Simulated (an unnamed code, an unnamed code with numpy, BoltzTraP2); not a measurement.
## KLuS2: gap and masses at several levels of theory

Which level of theory is worth its cost for the band edges of KLuS2?

Main program and level: unnamed code; DFT PBEsol, scalar-relativistic, plane waves, PAW, in the first sound run; inputs show where later runs differ.

## 1. Set-up

It takes space group R-3m (No. 166, trigonal). Conventional cell: a = 3.949 Å, b = 3.949 Å, c = 21.871 Å, α = 90.00°, β = 90.00°, γ = 120.00°. Nearest to K lie 6 S at 3.15 Å. Nearest to Lu lie 6 S at 2.71 Å. Nearest to S lie 3 Lu at 2.71 Å and 3 K at 3.15 Å. Farther neighbours and most contacts between anions are not listed.

## 2. Run at the given cell

The cell keeps its given size, so that the results do not carry the functional's error in volume. The ions relax in it.

input.yaml

```yaml
crystal:
  lattice:
    - [1.9745, 1.139978, 7.290333]
    - [-1.9745, 1.139978, 7.290333]
    - [0.0, -2.279956, 7.290333]
  atoms:
    - { symbol: K, position: [1.0, 0.0, 0.0] }
    - { symbol: Lu, position: [0.5, 0.5, 0.5] }
    - { symbol: S, position: [0.23369, 0.23369, 0.23369] }
    - { symbol: S, position: [0.76631, 0.76631, 0.76631] }
kpoints:
  mp_grid: { grid: [9, 9, 9] }
hamiltonian:
  xc: pbesol
scf:
  occupations: { method: gaussian, width: 0.02 }
output:
  forces: true
  stress: true
  eigenvalues: true
  populations: true
  write_density: true
  write_potential: true
  elf: true
  volumetric_format: npy
relax:
  adjacent_minimum: "off"
  f_tol: 0.001
  max_steps: 60
```

Command:

```
> dft run input.yaml --threads 2 --pin off --max-ram 5120MiB --backend cpu --events-out ev --progress --plain --runs-dir out
```

Numbers of over 12 decimals in the logs are rounded to 6 here.

Output:

```text
[...]
atoms:
    - { symbol: K, position: [1.000000, 0.0, 0.0] }
    - { symbol: Lu, position: [0.5, 0.5, 0.5] }
    - { symbol: S, position: [0.232645, 0.232645, 0.232645] }
    - { symbol: S, position: [0.767355, 0.767355, 0.767355] }
--- Löwdin populations: 4 sites ---
  site symbol       q [e]
     0      K      8.2651
     1     Lu     24.4349
     2      S      6.5798
     3      S      6.5798
  spilling = 0.003053 (of n_electrons = 46.000000)
[key lines of the parts left out:]
SCF converged after 4 iterations
Free energy (F): -17904.837125 eV
Fermi energy:    8.089046 eV
P = ⅓ Tr σ = -1.2946 GPa (-12.946 kbar)
```

Run time: 21 s. Hardware: 2 threads of Intel Xeon Platinum 8488C (Sapphire Rapids), shared host; peak memory 0.56 GiB.

Relaxation path:

```tsv
step	energy less that of the first step (eV)	largest force component (eV/Å)
1	0.0000	0.2000
2	0.0007	0.2150
3	-0.0046	0.0001
4	-0.0046	0.0001
```

Relaxation step 2 was tried and not accepted.

Forces are held to the 12 operations that the run works with; a distortion that breaks them can't arise in this run.

The atoms that moved most (Å):

```tsv
atom	dx	dy	dz	length
S4	0.000	0.000	0.023	0.023
S3	0.000	0.000	-0.023	0.023
```

Final coordinates:

```xyz
4
Lattice="1.9745 1.1400 7.2903 -1.9745 1.1400 7.2903 0.0000 -2.2800 7.2903" Properties=species:S:1:pos:R:3 pbc="T T T"
K     1.9745    1.1400    7.2903
Lu    0.0000    0.0000   10.9355
S     0.0000    0.0000    5.0882
S     0.0000    0.0000   16.7828
```

Numbers from this step:

```
free energy                         : -17904.8371 eV
pressure                            : -1.295 GPa
energy per atom                     : -4476.2093 eV
volume per atom                     : 24.61 Å³
VBM k                               : 0, 0, 0
CBM k                               : 0.1111, -0.4444, -0.4444
gap on the ground-state mesh        : 2.223 eV
direct gap on the ground-state mesh : 3.069 eV
```

The relaxation ends 1.1 meV an atom lower, with a largest force component of 1.3e-4 eV/Å.

## 3. Effective masses

The curvature is taken from levels at small steps around each extremum, in 13 directions and at two step lengths.

input.yaml

```yaml
crystal:
  lattice:
    - [1.9744999078, 1.1399780533, 7.290333]
    - [-1.9744999078, 1.1399780533, 7.290333]
    - [0.0, -2.2799561065, 7.290333]
  atoms:
    - { symbol: K, position: [1.0, 0.0, 0.0] }
    - { symbol: Lu, position: [0.5, 0.5, 0.5] }
    - { symbol: S, position: [0.23264479, 0.23264479, 0.23264479] }
    - { symbol: S, position: [0.76735521, 0.76735521, 0.76735521] }
kpoints:
  mp_grid: { grid: [9, 9, 9] }
hamiltonian:
  xc: pbesol
scf:
  occupations: { method: gaussian, width: 0.01 }
  n_extra_bands: 10
output:
  eigenvalues: true
  eigenstates:
    kpoints:
      - [0.0, -0.5, -0.5]
      - [0.002514011, -0.502514011, -0.5]
      - [0.001451465, -0.498548535, -0.50290293]
      - [0.00928234, -0.49071766, -0.49071766]
      - [0.002804015, -0.500751334, -0.502052682]
      - [0.000751334, -0.502804015, -0.497947318]
      - [0.00834128, -0.495214069, -0.493436394]
      - [-0.004785931, -0.50834128, -0.506563606]
      [... 98 more points cut here ...]
checkpoint:
  read: start.run
  write: ck
  compress: false
  write_wavefunctions: false
  write_every: 100000
```

Output:

```text
Warning: checkpoint.read: basis.xc_grid differs: saved 2, current 1 (points along each axis for each point of the dense box; where the key is left out runs that use forces, runs that use the stress, dielectric runs by a finite field, finite-displacement phonons, runs of phonons.displacement_patterns under a GGA or a meta-GGA, phonons by method: dfpt, dielectric runs by the response, runs on support functions, runs on [...]
[...]
--- Band table (eV; the first three rows and the last of 85) ---
  k-point 0: bands = [... 19 lower, 5.1919, 6.6474, 6.9777, 6.9777, 10.4142, 10.6115, 10.6115, 10.6535, ... 6 higher]
  k-point 1: bands = [... 19 lower, 5.2380, 6.3710, 6.6903, 6.8041, 10.4410, 10.6884, 10.8979, 11.1648, ... 6 higher]
  k-point 2: bands = [... 19 lower, 5.3418, 5.3723, 6.4536, 6.6020, 10.0950, 11.2198, 11.5165, 11.9059, ... 6 higher]
  k-point 84: bands = [... 19 lower, 5.2736, 6.1641, 6.4012, 6.7292, 10.3385, 10.9363, 11.0460, 11.7861, ... 6 higher]
[key lines of the parts left out:]
SCF converged after 2 iterations
Free energy (F): -17904.837168 eV
Fermi energy:    8.089127 eV
```

Elapsed: 7.6 s, on 2 threads; peak memory 0.55 GiB; 15 s of CPU time.

This step gave:

| Quantity | Value |
| --- | --- |
| free energy | -17904.8372 eV |
| gap | 2.194 eV |
| least direct gap at the extrema | 3.062 eV |

Principal masses from central differences at 0.008 and 0.03 1/Å; none where several bands meet, where no mass tensor could be fitted or where the gap at the point is too small for a parabola. Band extrema:

```tsv
band	point	k1	k2	k3	valleys in the zone	degeneracy	E - E_VBM (eV)	direct gap there (eV)	m1 (m_e)	m2 (m_e)	m3 (m_e)	DOS mass of one valley (m_e)	conductivity mass (m_e)	non-parabolicity (1/eV)
conduction	F	0	-0.5	-0.5	3	1	2.194	3.062	0.288	0.527	1.93	0.664	0.51	-
valence	Γ	0	0	0	1	2	0	3.437	-	-	-	-	-	-
```

The refined gap is 2.194 eV, 29 meV under the value on the ground-state mesh, which misses an extremum. Spin–orbit coupling is left out, and with these heavy atoms it can move the edges and change the masses.

## 4. Self-consistent run, r2SCAN

The same cell under r2SCAN, with the cutoff that its files recommend.

This step: DFT r2SCAN, scalar-relativistic, plane waves, PAW (unnamed code).

input.yaml, the sections that differ from step 3:

```yaml
hamiltonian:
  xc: r2scan
scf:
  occupations: { method: gaussian, width: 0.01 }
output:
  forces: true
  stress: true
  eigenvalues: true
  populations: true
# crystal, kpoints: as in step 3
# checkpoint: removed
```

Output:

```text
[...]
Crystal: 4 atoms, lattice volume = 98.458 Å³
Basis set: ecut = 500 eV, 2499 PW (Γ), FFT grids on a1−a3, a2−a3, a3, exchange–correlation on 120×120×240 points (64 copies of the dense FFT grid, shifted against one another)
Bands: 28, of which v1, the nominal top of the filled ones, is band 23 counted from 1 (22 counted from 0)
Symmetry: 12 space group operations
[...]
k-point 2: bands = [... 19 lower, 5.1448, 5.2428, 6.2808, 6.4333, 10.4632, 11.6750, 11.8889, 12.3317, ... 1 higher]
  k-point 84: bands = [... 19 lower, 5.0815, 6.0304, 6.2477, 6.5565, 10.7054, 11.2922, 11.4619, 12.2348, ... 1 higher]
--- Löwdin populations: 4 sites ---
  site symbol       q [e]
     0      K      8.2516
     1     Lu     24.3288
     2      S      6.6439
     3      S      6.6439
  spilling = 0.002866 (of n_electrons = 46.000000)
[key lines of the parts left out:]
SCF converged after 7 iterations
Free energy (F): -18106.383057 eV
Fermi energy:    8.165669 eV
P = ⅓ Tr σ = 0.3662 GPa (3.662 kbar)
```

Run time: 11 s. Hardware: 2 threads; peak memory 0.81 GiB; 21 s of CPU time.

Numbers from this step:

| Item | Value |
| --- | --- |
| free energy | -18106.3831 eV |
| pressure | 0.3662 GPa |
| energy per atom | -4526.5958 eV |
| gap on the ground-state mesh | 2.740 eV |
| direct gap on the ground-state mesh | 3.589 eV |

At this level the gap is 2.74 eV on the k-mesh of the self-consistent run, which can miss the band edges.

## 5. Curvature at the band edges, r2SCAN

Against step 3, at the same geometry, the functional and the cutoff change.

input.yaml, the sections that differ from step 4:

```yaml
scf:
  occupations: { method: gaussian, width: 0.01 }
  n_extra_bands: 10
output:
  eigenvalues: true
  eigenstates:
    kpoints:
      - [0.0, -0.5, -0.5]
      - [0.002514011, -0.502514011, -0.5]
      - [0.001451465, -0.498548535, -0.50290293]
      - [0.00928234, -0.49071766, -0.49071766]
      - [0.002804015, -0.500751334, -0.502052682]
      - [0.000751334, -0.502804015, -0.497947318]
      - [0.00834128, -0.495214069, -0.493436394]
      - [-0.004785931, -0.50834128, -0.506563606]
      [... 98 more points cut here ...]
checkpoint:
  read: start.run
  write: ck
  compress: false
  write_wavefunctions: false
  write_every: 100000
# crystal, kpoints, hamiltonian: as in step 4
```

Total energies of two functionals don't compare. The cutoff isn't typed and follows the default for these files.

Output:

```text
[...]
Crystal: 4 atoms, lattice volume = 98.458 Å³
Basis set: ecut = 500 eV, 2499 PW (Γ), FFT grids on a1−a3, a2−a3, a3, exchange–correlation on 120×120×240 points (64 copies of the dense FFT grid, shifted against one another)
Bands: 33, of which v1, the nominal top of the filled ones, is band 23 counted from 1 (22 counted from 0)
[... 1 set-up line as in the run before ...]
[...]
k-points: 85 of 729
[...]
--- Band table (eV; the first three rows and the last of 85) ---
  k-point 0: bands = [... 19 lower, 5.0021, 6.4793, 6.7959, 6.7959, 10.9108, 10.9628, 10.9628, 11.1789, ... 6 higher]
  k-point 1: bands = [... 19 lower, 5.0458, 6.2296, 6.5203, 6.6284, 10.8095, 11.1312, 11.2519, 11.6797, ... 6 higher]
  k-point 2: bands = [... 19 lower, 5.1448, 5.2428, 6.2808, 6.4333, 10.4632, 11.6750, 11.8889, 12.3317, ... 6 higher]
  k-point 84: bands = [... 19 lower, 5.0815, 6.0304, 6.2477, 6.5565, 10.7054, 11.2922, 11.4619, 12.2348, ... 6 higher]
[key lines of the parts left out:]
SCF converged after 2 iterations
Free energy (F): -18106.383057 eV
Fermi energy:    8.165669 eV
```

Elapsed: 13 s, on 2 threads; peak memory 0.77 GiB; 25 s of CPU time.

This step gave:

- gap: 2.709 eV
- least direct gap at the extrema: 3.595 eV

Principal masses from central differences at 0.008 and 0.03 1/Å; none where several bands meet, where no mass tensor could be fitted or where the gap at the point is too small for a parabola. Band extrema:

```tsv
band	point	k1	k2	k3	valleys in the zone	degeneracy	E - E_VBM (eV)	direct gap there (eV)	m1 (m_e)	m2 (m_e)	m3 (m_e)	DOS mass of one valley (m_e)	conductivity mass (m_e)	non-parabolicity (1/eV)
conduction	F	0	-0.5	-0.5	3	1	2.709	3.595	0.302	0.52	1.8	0.657	0.518	-
valence	Γ	0	0	0	1	2	0	4.115	-	-	-	-	-	-
```

The gap goes from 2.19 eV at the first level to 2.71 eV.

## 6. Ground state, LDA

This step: DFT LDA, scalar-relativistic, plane waves, PAW (unnamed code).

input.yaml, the sections that differ from step 5:

```yaml
hamiltonian:
  xc: lda
scf:
  occupations: { method: gaussian, width: 0.01 }
output:
  forces: true
  stress: true
  eigenvalues: true
  populations: true
# crystal, kpoints: as in step 5
# checkpoint: removed
```

Output:

```text
[...]
Crystal: 4 atoms, lattice volume = 98.458 Å³
Basis set: ecut = 420 eV, 1975 PW (Γ), FFT grids on a1−a3, a2−a3, a3
Bands: 28, of which v1, the nominal top of the filled ones, is band 23 counted from 1 (22 counted from 0)
[... 1 set-up line as in the run before ...]
[...]
k-points: 85 of 729
[...]
k-point 2: bands = [... 19 lower, 5.1688, 5.1867, 6.2859, 6.4338, 9.8346, 10.8904, 11.2371, 11.6277, ... 1 higher]
  k-point 84: bands = [... 19 lower, 5.0995, 5.9702, 6.2288, 6.5620, 10.0687, 10.6619, 10.7733, 11.4698, ... 1 higher]
--- Löwdin populations: 4 sites ---
  site symbol       q [e]
     0      K      8.2712
     1     Lu     24.4603
     2      S      6.5629
     3      S      6.5629
  spilling = 0.003100 (of n_electrons = 46.000000)
[key lines of the parts left out:]
SCF converged after 8 iterations
Free energy (F): -17735.950794 eV
Fermi energy:    7.877991 eV
P = ⅓ Tr σ = -3.4595 GPa (-34.595 kbar)
```

The job ended after 5.7 s (2 threads; peak memory 0.56 GiB; 11 s of CPU time).

This step gave:

| Quantity | Value |
| --- | --- |
| free energy | -17735.9508 eV |
| pressure | -3.459 GPa |
| energy per atom | -4433.9877 eV |
| gap on the ground-state mesh | 2.124 eV |
| direct gap on the ground-state mesh | 2.971 eV |

Against step 4 (now LDA and cutoff 420 eV), the gap on the ground-state mesh goes from 2.74 to 2.12 eV and the direct gap on the ground-state mesh goes from 3.59 eV to 2.97 eV.

## 7. Curvature at the band edges, LDA

Against step 5, at the same geometry, the functional and the cutoff change.

input.yaml, the sections that differ from step 6:

```yaml
scf:
  occupations: { method: gaussian, width: 0.01 }
  n_extra_bands: 10
output:
  eigenvalues: true
  eigenstates:
    kpoints:
      - [0.0, -0.5, -0.5]
      - [0.002514011, -0.502514011, -0.5]
      - [0.001451465, -0.498548535, -0.50290293]
      - [0.00928234, -0.49071766, -0.49071766]
      - [0.002804015, -0.500751334, -0.502052682]
      - [0.000751334, -0.502804015, -0.497947318]
      - [0.00834128, -0.495214069, -0.493436394]
      - [-0.004785931, -0.50834128, -0.506563606]
      [... 98 more points cut here ...]
checkpoint:
  read: start.run
  write: ck
  compress: false
  write_wavefunctions: false
  write_every: 100000
# crystal, kpoints, hamiltonian: as in step 6
```

Output:

```text
[...]
Crystal: 4 atoms, lattice volume = 98.458 Å³
Basis set: ecut = 420 eV, 1975 PW (Γ), FFT grids on a1−a3, a2−a3, a3
Bands: 33, of which v1, the nominal top of the filled ones, is band 23 counted from 1 (22 counted from 0)
[... 1 set-up line as in the run before ...]
[...]
k-points: 85 of 729
[...]
--- Band table (eV; the first three rows and the last of 85) ---
  k-point 0: bands = [... 19 lower, 5.0161, 6.4806, 6.8160, 6.8160, 10.0692, 10.3376, 10.3376, 10.3732, ... 6 higher]
  k-point 1: bands = [... 19 lower, 5.0631, 6.1962, 6.5230, 6.6394, 10.1729, 10.3472, 10.6240, 10.8911, ... 6 higher]
  k-point 2: bands = [... 19 lower, 5.1688, 5.1867, 6.2859, 6.4339, 9.8346, 10.8904, 11.2371, 11.6277, ... 6 higher]
  k-point 84: bands = [... 19 lower, 5.0996, 5.9702, 6.2288, 6.5621, 10.0687, 10.6619, 10.7733, 11.4698, ... 6 higher]
[key lines of the parts left out:]
SCF converged after 2 iterations
Free energy (F): -17735.950794 eV
Fermi energy:    7.878005 eV
```

Run time: 7.6 s. Hardware: 2 threads; peak memory 0.54 GiB; 15 s of CPU time.

This step gave:

```yaml
gap: 2.096 eV
least_direct_gap_at_the_extrema: 2.961 eV
```

Principal masses from central differences at 0.008 and 0.03 1/Å; none where several bands meet, where no mass tensor could be fitted or where the gap at the point is too small for a parabola. Band extrema:

```tsv
band	point	k1	k2	k3	valleys in the zone	degeneracy	E - E_VBM (eV)	direct gap there (eV)	m1 (m_e)	m2 (m_e)	m3 (m_e)	DOS mass of one valley (m_e)	conductivity mass (m_e)	non-parabolicity (1/eV)
conduction	F	0	-0.5	-0.5	3	1	2.096	2.961	0.287	0.512	1.95	0.659	0.504	-
valence	Γ	0	0	0	1	2	0	3.253	-	-	-	-	-	-
```

The gap goes from 2.19 eV at the first level to 2.10 eV.

## 8. The levels side by side

This step: a comparison of the levels above (unnamed code with numpy post-processing).

Conductivity masses. Electrons: from the curvature at the edge. Holes: thermal values at 300 K, over all valleys and branches. CPU times add up the ground-state, band and mass runs of each level on shared hosts; where the first level's ground state is a relaxation, they do not compare like with like.

```tsv
level	gap (eV)	VBM	CBM	electron conductivity mass (mₑ)	hole conductivity mass (mₑ)	CPU (s)
PBEsol, PAW	2.194	Γ	F	0.51	0.77	107
r2SCAN, PAW	2.709	Γ	F	0.518	0.815	127
LDA, PAW	2.096	Γ	F	0.504	0.753	74
```

## 9. What came out

```yaml
pbesol_paw: gap 2.19 eV, Γ to F, electron conductivity mass 0.51 mₑ
r2scan_paw: gap 2.71 eV, Γ to F, electron conductivity mass 0.518 mₑ
lda_paw: gap 2.10 eV, Γ to F, electron conductivity mass 0.504 mₑ
```

In words: The electron mass moves less than the gap (0.50 to 0.52 mₑ), so the choice among these levels matters little for it. At the common cell the levels leave pressures from -3.5 to 0.4 GPa; each relaxed on its own would give another gap. Every level here is semilocal, and such functionals tend to give gaps that are too small, so their spread is no measure of the error. All levels share one cell, so the differences come from the level of theory, with the cutoffs and files that go with it.

[Launcher and loader lines and one remark on files are left out of these logs.]

[Logs are printed without paths, hosts, clocks, repeated set-up lines and the standing remarks that a program may print on its own settings, such as how far it seeks lower states.]

[Hosts, paths, dates, database ids (printed as entryN), source tags and the programs' standing remarks are cut or masked in the printed files.]
